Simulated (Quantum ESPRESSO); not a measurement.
# Angle-resolved view of monolayer GeSe, strain +1 %, part 3 of 5

Wanted: the bands by layer, the work function or ionisation potential, and valence spectra of monolayer GeSe, strain +1 %.

Quantum ESPRESSO 7.5; DFT, PBEsol, plane waves, ultrasoft GBRV pseudopotentials, scalar-relativistic.

So far, gap on the k-mesh (eV): step 2 (relaxation) 1.34; step 3 (self-consistent run) 1.21.

### Step 5. Projected DOS and spectra

projwfc.x splits the states by atom and shell, which the spectra need, since each shell has its own cross section.

Contents of projwfc.in:

```
&projwfc
  prefix = 'pes'
  outdir = './tmp'
  filpdos = 'pes'
  ngauss = 0
  degauss = 0.00882
  DeltaE = 0.05
  Emin = -30.61
  Emax = 11.39
/
```

Launch:

```sh
> OMP_NUM_THREADS=1 mpirun -n 4 projwfc.x -in projwfc.in > projwfc.out
```

The log of the run:

```text
[banner, memory and clock lines left out]
Program PROJWFC v.7.5 starts

          URL

     ./tmp/pes.save/

     IMPORTANT: XC functional enforced from input :
     Exchange-correlation= PBESOL
                           (   1   4  10   8   0   0   0)
     Any further DFT definition will be discarded
     Please, verify this is what you really want

     negative rho (up, down):  3.928E-04 0.000E+00

     Gaussian broadening (read from input): ngauss,degauss=   0    0.008820

     Calling projwave ....
     one sub-group per band group will be used

     linear algebra parallelized on   4 procs

  Problem Sizes
  natomwfc =           26
  nx       =           13
  nbnd     =           28
  nkstot   =           20
  npwx     =         2220
  nkb      =           72

     Atomic states used for projection
     (read from pseudopotential files):

     state #   1: atom   1 (Ge ), wfc  1 (l=2 m= 1)
     state #   2: atom   1 (Ge ), wfc  1 (l=2 m= 2)
     state #   3: atom   1 (Ge ), wfc  1 (l=2 m= 3)
     state #   4: atom   1 (Ge ), wfc  1 (l=2 m= 4)
     state #   5: atom   1 (Ge ), wfc  1 (l=2 m= 5)
     state #   6: atom   1 (Ge ), wfc  2 (l=0 m= 1)
     state #   7: atom   1 (Ge ), wfc  3 (l=1 m= 1)
     state #   8: atom   1 (Ge ), wfc  3 (l=1 m= 2)
     state #   9: atom   1 (Ge ), wfc  3 (l=1 m= 3)
     state #  10: atom   2 (Se ), wfc  1 (l=0 m= 1)
     state #  11: atom   2 (Se ), wfc  2 (l=1 m= 1)
     state #  12: atom   2 (Se ), wfc  2 (l=1 m= 2)
     state #  13: atom   2 (Se ), wfc  2 (l=1 m= 3)
     state #  14: atom   3 (Se ), wfc  1 (l=0 m= 1)
     state #  15: atom   3 (Se ), wfc  2 (l=1 m= 1)
     state #  16: atom   3 (Se ), wfc  2 (l=1 m= 2)
     state #  17: atom   3 (Se ), wfc  2 (l=1 m= 3)
     state #  18: atom   4 (Ge ), wfc  1 (l=2 m= 1)
     state #  19: atom   4 (Ge ), wfc  1 (l=2 m= 2)
     state #  20: atom   4 (Ge ), wfc  1 (l=2 m= 3)
     state #  21: atom   4 (Ge ), wfc  1 (l=2 m= 4)
     state #  22: atom   4 (Ge ), wfc  1 (l=2 m= 5)
     state #  23: atom   4 (Ge ), wfc  2 (l=0 m= 1)
     state #  24: atom   4 (Ge ), wfc  3 (l=1 m= 1)
     state #  25: atom   4 (Ge ), wfc  3 (l=1 m= 2)
     state #  26: atom   4 (Ge ), wfc  3 (l=1 m= 3)

 k =   0.0000000000  0.0000000000  0.0000000000
==== e(   1) =   -25.55218 eV ====
     psi = 0.210*[#   1]+0.210*[#  18]+0.191*[#   4]+0.191*[#  21]+0.099*[#   3]
          +0.099*[#  20]
    |psi|^2 = 1.000
==== e(   2) =   -25.54753 eV ====
     psi = 0.422*[#   5]+0.422*[#  22]+0.078*[#   2]+0.078*[#  19]
    |psi|^2 = 1.000
==== e(   3) =   -25.54453 eV ====
     psi = 0.284*[#   4]+0.284*[#  21]+0.135*[#   1]+0.135*[#  18]+0.081*[#   3]
          +0.081*[#  20]
    |psi|^2 = 1.000
==== e(   4) =   -25.54439 eV ====
     psi = 0.385*[#   5]+0.385*[#  22]+0.115*[#   2]+0.115*[#  19]
    |psi|^2 = 1.000
==== e(   5) =   -25.52908 eV ====
     psi = 0.255*[#   4]+0.255*[#  21]+0.244*[#   1]+0.244*[#  18]
    |psi|^2 = 1.000
==== e(   6) =   -25.52118 eV ====
     psi = 0.324*[#   1]+0.324*[#  18]+0.174*[#   4]+0.174*[#  21]+0.002*[#   3]
          +0.002*[#  20]
    |psi|^2 = 1.000
==== e(   7) =   -25.51554 eV ====
     psi = 0.385*[#   2]+0.385*[#  19]+0.115*[#   5]+0.115*[#  22]
    |psi|^2 = 1.000
==== e(   8) =   -25.51152 eV ====
     psi = 0.422*[#   2]+0.422*[#  19]+0.078*[#   5]+0.078*[#  22]
    |psi|^2 = 1.000
==== e(   9) =   -25.50873 eV ====
     psi = 0.401*[#   3]+0.401*[#  20]+0.054*[#   4]+0.054*[#  21]+0.045*[#   1]
          +0.045*[#  18]
    |psi|^2 = 1.000
==== e(  10) =   -25.50298 eV ====
     psi = 0.417*[#   3]+0.417*[#  20]+0.042*[#   4]+0.042*[#  21]+0.041*[#   1]
          +0.041*[#  18]
    |psi|^2 = 1.000
==== e(  11) =   -15.29469 eV ====
     psi = 0.334*[#  10]+0.334*[#  14]+0.128*[#   6]+0.128*[#  23]+0.026*[#   7]
          +0.026*[#  24]+0.007*[#  11]+0.007*[#  15]+0.003*[#   9]+0.003*[#  26]

    |psi|^2 = 0.999
==== e(  12) =   -13.87923 eV ====
     psi = 0.422*[#  10]+0.422*[#  14]+0.033*[#   7]+0.033*[#  24]+0.027*[#   6]
          +0.027*[#  23]+0.013*[#   9]+0.013*[#  26]+0.001*[#  11]+0.001*[#  15]

    |psi|^2 = 0.998
==== e(  13) =    -8.61601 eV ====
     psi = 0.376*[#   6]+0.376*[#  23]+0.053*[#  11]+0.053*[#  15]+0.040*[#  13]
          +0.040*[#  17]+0.030*[#  10]+0.030*[#  14]
    |psi|^2 = 0.997
==== e(  14) =    -6.92993 eV ====
     psi = 0.224*[#   6]+0.224*[#  23]+0.139*[#  10]+0.139*[#  14]+0.110*[#  11]
          +0.110*[#  15]+0.014*[#   7]+0.014*[#  24]+0.006*[#  13]+0.006*[#  17]
          +0.005*[#   9]+0.005*[#  26]
    |psi|^2 = 0.997
==== e(  15) =    -5.11967 eV ====
     psi = 0.159*[#   7]+0.159*[#  24]+0.155*[#  11]+0.155*[#  15]+0.101*[#   6]
          +0.101*[#  23]+0.064*[#  13]+0.064*[#  17]+0.012*[#   9]+0.012*[#  26]
          +0.002*[#  10]+0.002*[#  14]
    |psi|^2 = 0.986
==== e(  16) =    -4.70765 eV ====
     psi = 0.270*[#  13]+0.270*[#  17]+0.162*[#   9]+0.162*[#  26]+0.042*[#  11]
          +0.042*[#  15]+0.012*[#   7]+0.012*[#  24]+0.010*[#   6]+0.010*[#  23]

    |psi|^2 = 0.993
[...]
psi = 0.336*[#  12]+0.336*[#  16]+0.161*[#   8]+0.161*[#  25]
[...]
psi = 0.315*[#  13]+0.315*[#  17]+0.102*[#   9]+0.102*[#  26]+0.037*[#   6]
          +0.037*[#  23]+0.025*[#  11]+0.025*[#  15]+0.018*[#   7]+0.018*[#  24]

[...]
psi = 0.399*[#  12]+0.399*[#  16]+0.098*[#   8]+0.098*[#  25]
[...]
psi = 0.389*[#  11]+0.389*[#  15]+0.063*[#   6]+0.063*[#  23]+0.022*[#   7]
          +0.022*[#  24]+0.009*[#   9]+0.009*[#  13]+0.009*[#  17]+0.009*[#  26]
          +0.003*[#  10]+0.003*[#  14]
[...]
psi = 0.419*[#   7]+0.419*[#  24]+0.030*[#  10]+0.030*[#  14]+0.010*[#   6]
          +0.010*[#  13]+0.010*[#  17]+0.010*[#  23]+0.009*[#  11]+0.009*[#  15]
          +0.004*[#   9]+0.004*[#  26]
[...]
psi = 0.180*[#   9]+0.180*[#  26]+0.092*[#  13]+0.092*[#  17]+0.007*[#  10]
          +0.007*[#  14]+0.006*[#   6]+0.006*[#  23]
[...]
psi = 0.329*[#   9]+0.329*[#  26]+0.093*[#  13]+0.093*[#  17]+0.009*[#  10]
          +0.009*[#  14]+0.005*[#   6]+0.005*[#  23]+0.005*[#   7]+0.005*[#  24]
          +0.001*[#  11]+0.001*[#  15]
[...]
psi = 0.393*[#   8]+0.393*[#  25]+0.097*[#  12]+0.097*[#  16]
[...]
+0.003*[#  26]
[...]
psi = 0.003*[#   7]+0.003*[#  24]
[...]
+0.003*[#  14]+0.002*[#   9]+0.002*[#  26]
[...]
psi = 0.327*[#   8]+0.327*[#  25]+0.162*[#  12]+0.162*[#  16]
[...]
k =   0.0000000000  0.1453576684  0.0000000000
[...]
psi = 0.422*[#   2]+0.422*[#  19]+0.076*[#   5]+0.076*[#  22]
[...]
+0.043*[#  18]+0.001*[#   5]+0.001*[#  22]
[...]
+0.004*[#  12]+0.004*[#  16]+0.003*[#   9]+0.003*[#  26]
[...]
+0.007*[#  11]+0.007*[#  15]+0.003*[#  12]+0.003*[#  16]
[...]
+0.004*[#  15]+0.003*[#   8]+0.003*[#  25]
[...]
+0.004*[#   7]+0.004*[#  24]+0.003*[#   6]+0.003*[#  23]
[...]
k =   0.1250000000  0.1453576684  0.0000000000
[...]
+0.002*[#  20]+0.001*[#   2]+0.001*[#  19]
[...]
+0.003*[#  18]+0.001*[#   3]+0.001*[#  20]
[...]
+0.002*[#  18]+0.002*[#   3]+0.002*[#  20]
[...]
+0.045*[#  18]+0.002*[#   2]+0.002*[#  19]
[...]
+0.003*[#   7]+0.003*[#   9]+0.003*[#  24]+0.003*[#  26]
[...]
+0.007*[#   7]+0.007*[#  24]+0.007*[#   9]+0.007*[#  26]
[...]
+0.005*[#   7]+0.005*[#  24]+0.003*[#   6]+0.003*[#  23]
[...]
+0.007*[#   9]+0.007*[#  26]+0.001*[#   8]+0.001*[#  25]
[...]
+0.013*[#  10]+0.013*[#  14]+0.006*[#   7]+0.006*[#  24]
[...]
+0.007*[#   6]+0.007*[#  23]+0.004*[#   8]+0.004*[#  25]
[...]
k =   0.1250000000  0.2907153368  0.0000000000
[...]
+0.006*[#  18]+0.004*[#   3]+0.004*[#  20]
[...]
+0.006*[#  18]+0.004*[#   3]+0.004*[#  20]
[...]
+0.044*[#  18]+0.007*[#   2]+0.007*[#  19]
[...]
+0.016*[#   6]+0.016*[#  23]+0.007*[#  10]+0.007*[#  14]
[...]
psi = 0.001*[#   9]+0.001*[#  26]
[...]
+0.003*[#  26]+0.001*[#   6]+0.001*[#  23]
[...]
k =   0.1250000000 -0.4360730052  0.0000000000
[...]
+0.008*[#  18]+0.005*[#   3]+0.005*[#  20]
[...]
+0.003*[#   8]+0.003*[#  25]+0.003*[#  11]+0.003*[#  15]
[...]
+0.003*[#   8]+0.003*[#  25]+0.003*[#  11]+0.003*[#  15]
[...]
psi = 0.003*[#   9]+0.003*[#  26]
[...]
psi = 0.003*[#   9]+0.003*[#  26]
[...]
k =   0.2500000000  0.0000000000  0.0000000000
[...]
+0.006*[#  11]+0.006*[#  15]+0.001*[#   9]+0.001*[#  26]
[...]
+0.001*[#   8]+0.001*[#   9]+0.001*[#  25]+0.001*[#  26]
[...]
+0.019*[#   9]+0.019*[#  26]+0.001*[#   8]+0.001*[#  25]
[...]
+0.007*[#  10]+0.007*[#  14]+0.002*[#   6]+0.002*[#  23]
[...]
k =   0.2500000000  0.1453576684  0.0000000000
[...]
k =   0.2500000000  0.2907153368  0.0000000000
[...]
k =   0.2500000000 -0.4360730052  0.0000000000
[...]
k =   0.3750000000  0.0000000000  0.0000000000
[...]
psi = 0.297*[#   1]+0.297*[#  18]+0.201*[#   4]+0.201*[#  21]
[...]
psi = 0.001*[#   8]+0.001*[#  25]
[...]
k =   0.3750000000  0.1453576684  0.0000000000
[...]
psi = 0.001*[#   8]+0.001*[#  25]
[...]
k =   0.3750000000  0.2907153368  0.0000000000
[...]
k =   0.3750000000 -0.4360730052  0.0000000000
[...]
+0.049*[#  18]+0.007*[#   3]+0.007*[#  20]
[...]
+0.049*[#  18]+0.007*[#   3]+0.007*[#  20]
[...]
+0.002*[#  11]+0.002*[#  15]
[...]
+0.002*[#  11]+0.002*[#  15]
[...]
+0.004*[#   8]+0.004*[#  25]+0.002*[#  10]+0.002*[#  14]
[...]
+0.004*[#   8]+0.004*[#  25]+0.002*[#  10]+0.002*[#  14]
[...]
+0.007*[#   6]+0.007*[#  23]+0.002*[#   7]+0.002*[#  24]
[...]
+0.007*[#   6]+0.007*[#  23]+0.002*[#   7]+0.002*[#  24]
[...]
k =  -0.5000000000  0.0000000000  0.0000000000
[...]
+0.001*[#  22]
[...]
+0.001*[#  22]
[...]
+0.005*[#  18]+0.004*[#   4]+0.004*[#  21]
[...]
+0.005*[#  18]+0.004*[#   4]+0.004*[#  21]
[...]
+0.053*[#  18]+0.003*[#   5]+0.003*[#  22]
[...]
+0.053*[#  18]+0.003*[#   5]+0.003*[#  22]
[...]
+0.003*[#  11]+0.003*[#  15]
[...]
+0.003*[#  11]+0.003*[#  15]
[...]
+0.002*[#  13]+0.002*[#  17]
[...]
+0.002*[#  13]+0.002*[#  17]
[...]
+0.017*[#   9]+0.017*[#  26]+0.001*[#   6]+0.001*[#  23]
[...]
+0.017*[#   9]+0.017*[#  26]+0.001*[#   6]+0.001*[#  23]
[...]
+0.001*[#  23]
[...]
+0.001*[#  23]
[...]
+0.009*[#  14]
[...]
+0.009*[#  14]
[...]
+0.010*[#  11]+0.010*[#  15]+0.004*[#   7]+0.004*[#  24]
[...]
+0.010*[#  11]+0.010*[#  15]+0.004*[#   7]+0.004*[#  24]
[...]
+0.009*[#   7]+0.009*[#  24]
[...]
+0.009*[#   7]+0.009*[#  24]
[...]
+0.002*[#  16]
[...]
+0.002*[#  16]
[...]
psi = 0.003*[#   8]+0.003*[#  25]
[...]
psi = 0.003*[#   8]+0.003*[#  25]
[...]
k =  -0.5000000000  0.1453576684  0.0000000000
[...]
+0.018*[#  18]+0.014*[#   3]+0.014*[#  20]+0.005*[#   4]+0.005*[#  21]

[...]
+0.018*[#  18]+0.014*[#   3]+0.014*[#  20]+0.005*[#   4]+0.005*[#  21]

[...]
+0.115*[#  20]+0.023*[#   2]+0.023*[#  19]+0.018*[#   5]+0.018*[#  22]

    |psi|^2 = 1.000
==== e(   4) =   -25.54077 eV ====
     psi = 0.195*[#   4]+0.195*[#  21]+0.148*[#   1]+0.148*[#  18]+0.115*[#   3]
          +0.115*[#  20]+0.023*[#   2]+0.023*[#  19]+0.018*[#   5]+0.018*[#  22]

    |psi|^2 = 1.000
==== e(   5) =   -25.52402 eV ====
     psi = 0.265*[#   1]+0.265*[#  18]+0.225*[#   4]+0.225*[#  21]+0.008*[#   2]
          +0.008*[#  19]+0.001*[#   5]+0.001*[#  22]
    |psi|^2 = 1.000
==== e(   6) =   -25.52402 eV ====
     psi = 0.265*[#   1]+0.265*[#  18]+0.225*[#   4]+0.225*[#  21]+0.008*[#   2]
          +0.008*[#  19]+0.001*[#   5]+0.001*[#  22]
    |psi|^2 = 1.000
==== e(   7) =   -25.51614 eV ====
     psi = 0.399*[#   2]+0.399*[#  19]+0.080*[#   5]+0.080*[#  22]+0.017*[#   1]
          +0.017*[#  18]+0.003*[#   4]+0.003*[#  21]+0.002*[#   3]+0.002*[#  20]

    |psi|^2 = 1.000
==== e(   8) =   -25.51614 eV ====
     psi = 0.399*[#   2]+0.399*[#  19]+0.080*[#   5]+0.080*[#  22]+0.017*[#   1]
          +0.017*[#  18]+0.003*[#   4]+0.003*[#  21]+0.002*[#   3]+0.002*[#  20]

    |psi|^2 = 1.000
==== e(   9) =   -25.50339 eV ====
     psi = 0.369*[#   3]+0.369*[#  20]+0.071*[#   4]+0.071*[#  21]+0.051*[#   1]
          +0.051*[#  18]+0.006*[#   2]+0.006*[#  19]+0.003*[#   5]+0.003*[#  22]

    |psi|^2 = 1.000
==== e(  10) =   -25.50339 eV ====
     psi = 0.369*[#   3]+0.369*[#  20]+0.071*[#   4]+0.071*[#  21]+0.051*[#   1]
          +0.051*[#  18]+0.006*[#   2]+0.006*[#  19]+0.003*[#   5]+0.003*[#  22]

    |psi|^2 = 1.000
==== e(  11) =   -13.97210 eV ====
     psi = 0.390*[#  10]+0.390*[#  14]+0.059*[#   8]+0.059*[#  25]+0.023*[#   6]
          +0.023*[#  23]+0.020*[#   7]+0.020
```

Elapsed: 1.8 s, on 4 MPI ranks of Arm Neoverse N1, shared host; 7.1 s of CPU time.

Numbers from this step:

* zero of energy: valence-band maximum
* gap from the DOS mesh: 1.211 eV
* share of occupied states in no projected shell: 0.0034 of the occupied states in the window

The DOS has structure finer than the step of the table below, so its rows give means over 1 eV, whole bins alone (the curve runs from -24.7 to 4.79 eV). Peaks (eV: height): total -24.3: 80.5; Se 4p -3.4: 2.89, -2.6: 2.96, -2.0: 2.77, -0.7: 2.5; Ge 4p 2.0: 3.6, 2.8: 2.32, 3.2: 3.01, 4.0: 2.13; Ge 4s -8.0: 3.16, -6.4: 0.454, -0.7: 0.696; Se 4s -13.6: 1.29, -12.7: 5.04.

The DOS by E, zero at the valence-band maximum; means over each step; values in states/eV/cell:

```
E (eV)    total    Se 4p   Ge 4p    Ge 4s    Se 4s    Ge 3d
   -24     18.4  0.00406  6.1e-4   4.3e-5  0.00303     18.4
   -23        0        0       0        0        0        0
   -22        0        0       0        0        0        0
   -21        0        0       0        0        0        0
   -20        0        0       0        0        0        0
   -19        0        0       0        0        0        0
   -18        0        0       0        0        0        0
   -17        0        0       0        0        0        0
   -16        0        0       0        0        0        0
   -15        0        0       0        0        0        0
   -14    0.813   0.0213   0.101    0.152    0.537   1.9e-4
   -13     3.01   0.0346   0.421    0.178     2.37  0.00325
   -12    0.176   5.6e-4  0.0237  0.00309    0.148   2.4e-4
   -11        0        0       0        0        0        0
   -10        0        0       0        0        0        0
    -9  0.00104   3.3e-4  9.0e-6   7.0e-4   5.1e-6        0
    -8     2.65    0.722  0.0573     1.73    0.130   3.3e-4
    -7     1.00    0.269  0.0194    0.552    0.161   1.8e-4
    -6    0.347   0.0849  0.0108    0.167   0.0836        0
    -5    0.479    0.254   0.189   0.0242  0.00700   1.0e-4
    -4     2.11     1.21   0.742    0.107   0.0216   6.8e-4
    -3     3.24     2.13   0.959   0.0747   0.0459  0.00125
    -2     2.64     1.90   0.578    0.106   0.0284   1.0e-3
    -1     2.89     1.56   0.773    0.488   0.0335   5.0e-4
     0    0.645    0.366   0.132    0.128  0.00882   1.3e-4
     1    0.225   0.0369   0.151  0.00583   0.0223        0
     2     2.95    0.504    2.03   0.0880    0.197   1.9e-4
     3     3.43    0.844    2.11   0.0815   0.0817   2.5e-4
     4     3.00    0.810    1.67   0.0418   0.0498   1.9e-4
```

Simulated valence spectra by photon energy, shown to 13 eV, since a deeper line would dwarf them at some energies; the 100 % can be that line's tail at the edge; this run's widths, added to any smearing of the DOS itself: Gaussian 0.6 eV, Lorentzian 0.1 eV. Table of intensity by binding energy, zero at the valence-band maximum; values in % of the maximum within 13 eV:

```
binding energy (eV)  21.2 eV  100 eV  1486.7 eV  2150 eV  5414.7 eV
               -1.0    0.870   0.699      0.692    0.602      0.399
               -0.5     2.56    1.71       2.02     1.78       1.22
                0.0     17.1    10.4       13.5     12.0       8.30
                0.5     59.9    34.9       46.3     41.0       28.0
                1.0     69.7    40.9       54.2     48.0       32.7
                1.5     69.0    36.2       49.5     43.4       28.3
                2.0     89.2    38.5       55.9     48.2       29.1
                2.5     94.9    40.5       59.1     50.8       30.4
                3.0     90.8    39.6       57.4     49.3       29.5
                3.5     97.3    43.6       62.7     54.0       32.6
                4.0     58.4    27.6       39.0     33.7       20.7
                4.5     33.8    16.4       22.9     19.7       12.1
                5.0     12.7    6.68       8.92     7.73       4.87
                5.5     2.62    3.44       3.60     3.36       2.78
                6.0     4.15    8.96       9.26     8.93       8.10
                6.5     6.86    15.3       15.9     15.4       14.1
                7.0     10.7    22.8       23.9     23.1       20.9
                7.5     26.2    54.9       57.9     55.9       50.6
                8.0     33.0    65.2       69.0     66.5       59.7
                8.5     8.54    16.4       17.1     16.4       14.6
                9.0    0.915    2.24       1.89     1.78       1.56
                9.5    0.386    1.35      0.900    0.828      0.707
               10.0    0.253    1.23      0.720    0.655      0.558
               10.5    0.188    1.28      0.725    0.662      0.576
               11.0    0.149    1.51      0.903    0.840      0.758
               11.5        -    2.21       1.55     1.49       1.41
               12.0        -    10.0       9.35     9.29       9.24
               12.5        -    75.4       75.1     75.1       75.2
```

Maxima picked by a test of local sharpness, so broad peaks and shoulders can be missing; peaks within 0.45 eV of a curve's cut are left out. Valence peaks, by row:

```
photon energy (eV)  binding energy (eV)  height (% of the maximum within 13 eV)  main shell  its share (%)
              21.2                7.888                                   34.97       Se 4p          96.87
              21.2                3.388                                     100       Se 4p          84.49
              21.2                2.338                                   95.69       Se 4p          89.73
              21.2               0.7881                                   71.92       Se 4p          85.97
               100                12.79                                     100       Se 4s          89.43
               100                7.838                                   70.59       Ge 4s           72.3
               100                3.388                                    44.4       Se 4p          68.56
               100                2.438                                   40.56       Se 4p          75.53
               100               0.8381                                   42.01       Se 4p          52.77
              1487                12.79                                     100       Se 4s          90.06
              1487                7.838                                   74.64       Ge 4s          65.13
              1487                3.388                                   64.07       Se 4p          73.81
              1487                2.388                                   59.24       Se 4p          80.79
              1487               0.8381                                   55.74       Se 4p          61.78
              2150                12.79                                     100       Se 4s          91.17
              2150                7.838                                   71.97       Ge 4s          67.77
              2150                3.388                                   55.12       Se 4p          73.45
              2150                2.388                                   50.95       Se 4p          80.43
              2150               0.8381                                    49.4       Se 4p          59.68
              5415                12.79                                     100       Se 4s          93.54
              5415                7.838                                   64.83       Ge 4s          75.13
              5415                3.388                                    33.1       Se 4p          70.44
              5415                2.438                                   30.43       Se 4p          77.13
              5415               0.8381                                   33.67       Se 4p          50.42
```

[end of part 3 of 5]

[Logs are printed without paths, hosts, clocks, repeated set-up lines and the standing remarks that a program may print on its own settings, such as how far it seeks lower states.]

[Hosts, paths, dates, database ids (printed as entryN), source tags and the programs' standing remarks are cut or masked in the printed files.]

[Maps of the electrostatic potential energy from the unnamed code leave out the sawtooth potential of an applied field or a dipole correction, so their vacuum need not be flat; work functions include it.]
